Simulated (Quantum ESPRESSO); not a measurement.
# Magnetic state of TiSe2 from several starts, part 2 of 2

Does TiSe2 prefer parallel or opposed moments?

Quantum ESPRESSO 7.5; PBEsol with U = 3 eV on Ti d (ortho-atomic projectors); plane waves with GBRV 1.5 PBEsol potentials, no spin-orbit coupling.

So far: The structure; Run 1 (ferro +).

## Step 3: Run 2 (antiferro q=(0,1/2,1/2) +−)

This order needs a doubled cell of 6 atoms. The wavevector q is in fractions of the reciprocal vectors of the crystal's primitive cell, as the cells of these inputs are built from it; moments change sign between cells as cos(2π q·R).

Input file pw.in:

```
&CONTROL
  calculation = 'scf'
  prefix = 'pwscf'
  outdir = './tmp'
  pseudo_dir = './pseudo'
  disk_io = 'nowf'
/
&SYSTEM
  ibrav = 0
  nat = 6
  ntyp = 3
  ecutwfc = 40
  ecutrho = 280
  nbnd = 34
  occupations = 'smearing'
  smearing = 'fd'
  degauss = 0.00367493
  nspin = 2
  starting_magnetization(1) = 0.0833
  starting_magnetization(2) = -0.0833
  starting_magnetization(3) = 0
/
&ELECTRONS
  conv_thr = 1.2d-08
  electron_maxstep = 150
  mixing_beta = 0.3
/
ATOMIC_SPECIES
Ti1    47.8670 ti_pbesol_v1.4.uspp.F.UPF
Ti2    47.8670 ti_pbesol_v1.4.uspp.F.UPF
Se     78.9710 se_pbesol_v1.uspp.F.UPF
CELL_PARAMETERS angstrom
   3.5360000000    0.0000000000    0.0000000000
  -3.5360000000    6.1245316556    0.0000000000
  -1.7680000000    3.0622658278    6.0040000000
ATOMIC_POSITIONS crystal
Ti1     0.0000000000    0.0000000000    0.0000000000
Ti2     0.0000000000    0.5000000000    0.0000000000
Se      0.3333333333    0.2057333334    0.2552000000
Se      0.3333333333    0.7057333334    0.2552000000
Se      0.6666666667    0.7942666666    0.7448000000
Se      0.6666666667    0.2942666666    0.7448000000
K_POINTS automatic
6 3 6 0 0 0
HUBBARD {ortho-atomic}
U Ti1-3d 3.0000
U Ti2-3d 3.0000
```

The run is started by

```sh
> OMP_NUM_THREADS=1 mpirun -n 4 pw.x -nk 4 -in pw.in > pw.out
```

The log of the run:

```text
[banner, memory and clock lines left out]
Program PWSCF v.7.5 starts

     Message from routine setup:
     using ibrav=0 with symmetry is DISCOURAGED, use correct ibrav instead

     bravais-lattice index     =            0
     lattice parameter (alat)  =       6.6821  a.u.
     unit-cell volume          =     877.4501 (a.u.)^3
     number of atoms/cell      =            6
     number of atomic types    =            3
     number of electrons       =        48.00
     number of Kohn-Sham states=           34
     kinetic-energy cutoff     =      40.0000  Ry
     charge density cutoff     =     280.0000  Ry
     scf convergence threshold =      1.2E-08
     mixing beta               =       0.3000
     number of iterations used =            8  plain     mixing
     Exchange-correlation= SLA  PW   PSX  PSC
                           (   1   4  10   8   0   0   0)
     Hubbard projectors: ortho-atomic
     Hubbard parameters of DFT+U (Dudarev formulation) in eV:
     U(Ti1-3d) =  3.0000
     U(Ti2-3d) =  3.0000

     Internal variables: lda_plus_u =T, lda_plus_u_kind = 0

     Internal variables: orbital_resolved =F, hub_pot_fix =F, apply_U = F

     celldm(1)=   6.682072  celldm(2)=   0.000000  celldm(3)=   0.000000
     celldm(4)=   0.000000  celldm(5)=   0.000000  celldm(6)=   0.000000

     crystal axes: (cart. coord. in units of alat)
               a(1) = (   1.000000   0.000000   0.000000 )
               a(2) = (  -1.000000   1.732051   0.000000 )
               a(3) = (  -0.500000   0.866025   1.697964 )

     reciprocal axes: (cart. coord. in units 2 pi/alat)
               b(1) = (  1.000000  0.577350  0.000000 )
               b(2) = (  0.000000  0.577350 -0.294470 )
               b(3) = (  0.000000 -0.000000  0.588941 )

     PseudoPot. # 1 for Ti read from file:
     ti_pbesol_v1.4.uspp.F.UPF
     Pseudo is Ultrasoft + core correction, Zval = 12.0

     PseudoPot. # 2 for Ti read from file:
     ti_pbesol_v1.4.uspp.F.UPF
     Pseudo is Ultrasoft + core correction, Zval = 12.0

     PseudoPot. # 3 for Se read from file:
     se_pbesol_v1.uspp.F.UPF
     Pseudo is Ultrasoft + core correction, Zval =  6.0

     atomic species   valence    mass     pseudopotential
     Ti1              12.00    47.86700     Ti( 1.00)
     Ti2              12.00    47.86700     Ti( 1.00)
     Se                6.00    78.97100     Se( 1.00)

     Starting magnetic structure
     atomic species   magnetization
     Ti1             0.083
     Ti2            -0.083
     Se              0.000

      4 Sym. Ops., with inversion, found

   Cartesian axes

     site n.     atom                  positions (alat units)
         1        Ti1    tau(   1) = (   0.0000000   0.0000000   0.0000000  )
         2        Ti2    tau(   2) = (  -0.5000000   0.8660254   0.0000000  )
         3        Se     tau(   3) = (  -0.0000000   0.5773503   0.4333204  )
         4        Se     tau(   4) = (  -0.5000000   1.4433757   0.4333204  )
         5        Se     tau(   5) = (  -0.5000000   2.0207259   1.2646434  )
         6        Se     tau(   6) = (   0.0000000   1.1547005   1.2646434  )

     number of k points=    34  Fermi-Dirac smearing, width (Ry)=  0.0037
                       cart. coord. in units 2pi/alat
        k(    1) = (   0.0000000   0.0000000   0.0000000), wk =   0.0092593
        k(    2) = (   0.0000000   0.0000000   0.0981568), wk =   0.0185185
        k(    3) = (   0.0000000   0.0000000   0.1963136), wk =   0.0185185
        k(    4) = (   0.0000000   0.0000000  -0.2944704), wk =   0.0092593
        k(    5) = (   0.0000000   0.1924501  -0.0981568), wk =   0.0185185
        [... 29 further k-points ...]

     Dense  grid:    69343 G-vectors     FFT dimensions: (  36,  72,  72)

     Smooth grid:    30071 G-vectors     FFT dimensions: (  27,  54,  54)

     Check: negative core charge=   -0.000002
     Generating pointlists ...
     new r_m :   0.2978 (alat units)  1.9897 (a.u.) for type    1
     new r_m :   0.2978 (alat units)  1.9897 (a.u.) for type    2
     new r_m :   0.2978 (alat units)  1.9897 (a.u.) for type    3

     Initial potential from superposition of free atoms

     starting charge      45.9997, renormalised to      48.0000

     negative rho (up, down):  1.026E-03 1.026E-03

     STARTING HUBBARD OCCUPATIONS:

     =================== HUBBARD OCCUPATIONS ===================
     ------------------------ ATOM    1 ------------------------
     Tr[ns(  1)] (up, down, total) =   1.00000  0.00000  1.00000
     Atomic magnetic moment for atom   1 =   1.00000
     [... lines left out ...]
     ------------------------ ATOM    2 ------------------------
     Tr[ns(  2)] (up, down, total) =   0.00000  1.00000  1.00000
     Atomic magnetic moment for atom   2 =  -1.00000
     [... lines left out ...]
     Number of occupied Hubbard levels =    2.0000

     Atomic wfc used for Hubbard projectors are orthogonalized

     Starting wfcs are   36 randomized atomic wfcs

     Self-consistent Calculation

     iteration #  1     ecut=    40.00 Ry     beta= 0.30
     Davidson diagonalization with overlap
     ethr =  1.00E-02,  avg # of iterations =  2.1

     =================== HUBBARD OCCUPATIONS ===================
     ------------------------ ATOM    1 ------------------------
     Tr[ns(  1)] (up, down, total) =   1.16025  0.78664  1.94689
     Atomic magnetic moment for atom   1 =   0.37361
     [... lines left out ...]
     ------------------------ ATOM    2 ------------------------
     Tr[ns(  2)] (up, down, total) =   0.78657  1.16037  1.94694
     Atomic magnetic moment for atom   2 =  -0.37380
     [... lines left out ...]
     Number of occupied Hubbard levels =    3.8938

     Threshold (ethr) on eigenvalues was too large:
     Diagonalizing with lowered threshold

     Davidson diagonalization with overlap
     ethr =  9.00E-04,  avg # of iterations =  1.3

     negative rho (up, down):  1.030E-03 1.030E-03

     total energy              =    -411.56626851 Ry
     estimated scf accuracy    <       0.47992286 Ry

     total magnetization       =    -0.00 Bohr mag/cell
     absolute magnetization    =     0.92 Bohr mag/cell

     iteration #  2     ecut=    40.00 Ry     beta= 0.30
     Davidson diagonalization with overlap
     ethr =  1.00E-03,  avg # of iterations =  2.0

     negative rho (up, down):  9.674E-04 9.674E-04

     total energy              =    -411.59214739 Ry
     estimated scf accuracy    <       0.16313918 Ry

     total magnetization       =    -0.00 Bohr mag/cell
     absolute magnetization    =     0.91 Bohr mag/cell

     [... further iterations left out ...]

     iteration # 20     ecut=    40.00 Ry     beta= 0.30
     Davidson diagonalization with overlap
     ethr =  1.06E-10,  avg # of iterations =  2.5

     negative rho (up, down):  8.512E-04 8.511E-04

     total energy              =    -411.63313564 Ry
     estimated scf accuracy    <       0.00000002 Ry

     total magnetization       =    -0.00 Bohr mag/cell
     absolute magnetization    =     0.00 Bohr mag/cell

     iteration # 21     ecut=    40.00 Ry     beta= 0.30
     Davidson diagonalization with overlap
     ethr =  4.97E-11,  avg # of iterations =  2.0

     negative rho (up, down):  8.512E-04 8.512E-04

     Magnetic moment per site  (integrated on atomic sphere of radius R)
     atom   1 (R=0.298)  charge=  9.7924  magn= -0.0001
     atom   2 (R=0.298)  charge=  9.7924  magn= -0.0000
     atom   3 (R=0.298)  charge=  3.9051  magn=  0.0000
     atom   4 (R=0.298)  charge=  3.9051  magn=  0.0000
     atom   5 (R=0.298)  charge=  3.9051  magn=  0.0000
     atom   6 (R=0.298)  charge=  3.9051  magn=  0.0000

     End of self-consistent calculation

     =================== HUBBARD OCCUPATIONS ===================
     ------------------------ ATOM    1 ------------------------
     Tr[ns(  1)] (up, down, total) =   1.12489  1.12500  2.24989
     Atomic magnetic moment for atom   1 =  -0.00010
     [... lines left out ...]
     ------------------------ ATOM    2 ------------------------
     Tr[ns(  2)] (up, down, total) =   1.12493  1.12497  2.24989
     Atomic magnetic moment for atom   2 =  -0.00004
     [... lines left out ...]
     Number of occupied Hubbard levels =    4.4998

     [... lines left out ...]
     the Fermi energy is     8.1822 ev

!    total energy              =    -411.63313564 Ry
     estimated scf accuracy    <          3.1E-09 Ry
     smearing contrib. (-TS)   =      -0.00138430 Ry
     internal energy E=F+TS    =    -411.63175134 Ry

     The total energy is F=E-TS. E is the sum of the following terms:
     one-electron contribution =    -155.09172058 Ry
     hartree contribution      =      93.50256235 Ry
     xc contribution           =    -153.35828087 Ry
     ewald contribution        =    -197.04145920 Ry
     Hubbard energy            =       0.35714696 Ry

     total magnetization       =    -0.00 Bohr mag/cell
     absolute magnetization    =     0.00 Bohr mag/cell

     convergence has been achieved in  21 iterations
```

Wall time 1.9 min (4 MPI ranks of Arm Neoverse V1, shared host); peak memory 0.66 GiB; 7.7 min of CPU time.

Spin moment in the atom's sphere by atom:

```
atom  spin moment in the atom's sphere (μB)
 Ti1                                -0.0001
 Ti2                                 0.0000
 Se3                                 0.0000
 Se4                                 0.0000
 Se5                                 0.0000
 Se6                                 0.0000
```

This step gave:

| Item | Value |
| --- | --- |
| smearing term TS | 0.01883 eV |
| magnetization | 0 μB |
| absolute magnetization | 0 μB |
| final state | non-magnetic |

## Step 4: Start 3: antiferro q=(0,0,1/2) +−

This order needs a doubled cell of 6 atoms.

pw.in, as its differences from that of step 3:

```diff
@@ -33,13 +33,13 @@
    3.5360000000    0.0000000000    0.0000000000
-  -3.5360000000    6.1245316556    0.0000000000
-  -1.7680000000    3.0622658278    6.0040000000
+  -1.7680000000    3.0622658278    0.0000000000
+   0.0000000000    0.0000000000   12.0080000000
 ATOMIC_POSITIONS crystal
 Ti1     0.0000000000    0.0000000000    0.0000000000
-Ti2     0.0000000000    0.5000000000    0.0000000000
-Se      0.3333333333    0.2057333334    0.2552000000
-Se      0.3333333333    0.7057333334    0.2552000000
-Se      0.6666666667    0.7942666666    0.7448000000
-Se      0.6666666667    0.2942666666    0.7448000000
+Ti2     0.0000000000    0.0000000000    0.5000000000
+Se      0.3333333333    0.6666666667    0.1276000000
+Se      0.3333333333    0.6666666667    0.6276000000
+Se      0.6666666667    0.3333333333    0.3724000000
+Se      0.6666666667    0.3333333333    0.8724000000
 K_POINTS automatic
-6 3 6 0 0 0
+6 6 3 0 0 0
 HUBBARD {ortho-atomic}
```

The log of the run:

```text
     [... lines left out ...]
Program PWSCF v.7.5 starts
     [... lines left out ...]
     number of atoms/cell      =            6
     [... lines left out ...]
     number of electrons       =        48.00
     number of Kohn-Sham states=           34
     kinetic-energy cutoff     =      40.0000  Ry
     charge density cutoff     =     280.0000  Ry
     scf convergence threshold =      1.2E-08
     [... lines left out ...]
     12 Sym. Ops., with inversion, found
     [... lines left out ...]
     number of k points=    17  Fermi-Dirac smearing, width (Ry)=  0.0037
     [... lines left out ...]
     iteration # 20     ecut=    40.00 Ry     beta= 0.30
     [... lines left out ...]
     Magnetic moment per site  (integrated on atomic sphere of radius R)
     atom   1 (R=0.298)  charge=  9.7932  magn= -0.0001
     atom   2 (R=0.298)  charge=  9.7927  magn=  0.0000
     atom   3 (R=0.298)  charge=  3.9051  magn=  0.0001
     atom   4 (R=0.298)  charge=  3.9049  magn= -0.0001
     atom   5 (R=0.298)  charge=  3.9049  magn= -0.0001
     atom   6 (R=0.298)  charge=  3.9051  magn=  0.0001
     [... lines left out ...]
     Tr[ns(  1)] (up, down, total) =   1.12491  1.12499  2.24990
     [... lines left out ...]
     Tr[ns(  2)] (up, down, total) =   1.12492  1.12493  2.24985
     [... lines left out ...]
     the Fermi energy is     8.1822 ev
!    total energy              =    -411.63313547 Ry
     estimated scf accuracy    <       0.00000001 Ry
     smearing contrib. (-TS)   =      -0.00138420 Ry
     [... lines left out ...]
     total magnetization       =    -0.00 Bohr mag/cell
     absolute magnetization    =     0.00 Bohr mag/cell
     convergence has been achieved in  20 iterations
```

Elapsed: 62 s, on 4 MPI ranks; peak memory 0.67 GiB.

Spin moment in the atom's sphere by atom:

```
atom  spin moment in the atom's sphere (μB)
 Ti1                                -0.0001
 Ti2                                 0.0000
 Se3                                 0.0001
 Se4                                -0.0001
 Se5                                -0.0001
 Se6                                 0.0001
```

Numbers from this step:

| Item | Value |
| --- | --- |
| smearing term TS | 0.01883 eV |
| magnetization | 0 μB |
| absolute magnetization | 0 μB |
| final state | non-magnetic |

## Step 5: The states side by side

An order is kept where moments of 0.15 μB or more survive with the typed signs; meshes match where a doubled cell samples the same k points as the first cell.

Orders:

```
                     start   final state  typed order kept  energy over the lowest (meV a seeded atom)  largest site moment (μB)  net moment (μB a cell of the first run)  mesh matched  CPU time (s)
                   ferro +  non-magnetic                no                                     8.00e-4                   7.91e-4                                  6.64e-4           yes         95.67
antiferro q=(0,1/2,1/2) +-  non-magnetic                no                                           0                         0                                        0           yes         459.4
  antiferro q=(0,0,1/2) +-  non-magnetic                no                                     0.00121                         0                                        0           yes         246.3
```

## Step 6: Occupations of the corrected shells in the lowest state

Occupations of the Hubbard shells:

```
block  type  shell  spin  electrons             occupation numbers
    1   Ti1     3d    up      1.125  0.123 0.140 0.140 0.361 0.361
    1   Ti1     3d  down      1.125  0.123 0.140 0.140 0.361 0.361
    2   Ti2     3d    up      1.125  0.123 0.140 0.140 0.361 0.361
    2   Ti2     3d  down      1.125  0.123 0.140 0.140 0.361 0.361
```

## Step 7: Summary of results

- lowest state found: non-magnetic (from ferro +, antiferro q=(0,1/2,1/2) +- and antiferro q=(0,0,1/2) +-)
- largest site moment: 0 μB

In words: The lowest state carries no moment, and no start kept one. Only these 3 starts were compared; other wavevectors, canted and longer-period orders were not.

[Logs and program files are shortened in this print: banners, set-up blocks, solver, clock and traceback lines can be left out without a mark of their own.]

[Logs are printed without paths, hosts, clocks, repeated set-up lines and the standing remarks that a program may print on its own settings, such as how far it seeks lower states.]

[Hosts, paths, dates, database ids (printed as entryN), source tags and the programs' standing remarks are cut or masked in the printed files.]

[Where a cell is said to come from a database of computed structures, the database is the Materials Project.]
